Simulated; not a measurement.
# Direct or indirect: Be2C (Fm-3m)

```xyz
3
Lattice="0.0000 2.1650 2.1650 2.1650 0.0000 2.1650 2.1650 2.1650 0.0000" Properties=species:S:1:pos:R:3 pbc="T T T"
C     0.0000    0.0000    0.0000
Be    3.2475    3.2475    3.2475
Be    1.0825    1.0825    1.0825
```

Method: PBE, independent particles, without spin-orbit coupling, line width 0.15 eV (Gaussian). The band structure gives a fundamental gap of 1.17 eV. The spectrum of vertical transitions near the edge:

```csv
E (eV),"Im ε, E ∥ xyz"
0.72,0.00
0.90,0.00
1.08,0.00
1.26,0.00
1.44,0.00
1.62,0.00
1.80,0.00
1.98,0.00
2.16,0.00
2.34,0.00
2.52,0.00
2.70,0.00
2.88,0.00
3.06,0.00
3.24,0.00
3.42,0.00
3.60,0.00
3.78,0.00
3.96,0.04
4.14,0.51
4.32,1.42
4.50,2.01
4.68,2.37
4.86,2.65
5.04,2.91
5.22,3.13
5.40,3.37
```

(1) Is the gap direct or indirect, and about where do vertical transitions set in?

Results:

(1) Indirect, by the band path, whose least direct gap is 4.14 eV. The curves fit this: they stay near zero above 1.17 eV and rise only from about 4.1 eV, though a forbidden direct transition would look alike. Lines are broadened by 0.15 eV, which spreads the edge, and phonons, which would give weak absorption from the fundamental gap up, are left out.

What the underlying runs cost (PBE, Be2C, 3 atoms, k-mesh 9×9×9, cutoff 420 eV), all on 4 threads of Arm Neoverse V2, shared host:

| run | dense mesh | wall time |
| --- | --- | --- |
| SCF and bands | – | 0.6 s |
| SCF and optical response | 10×10×10 | 2.5 s |

[Logs are printed without paths, hosts, clocks, repeated set-up lines and the standing remarks that a program may print on its own settings, such as how far it seeks lower states.]
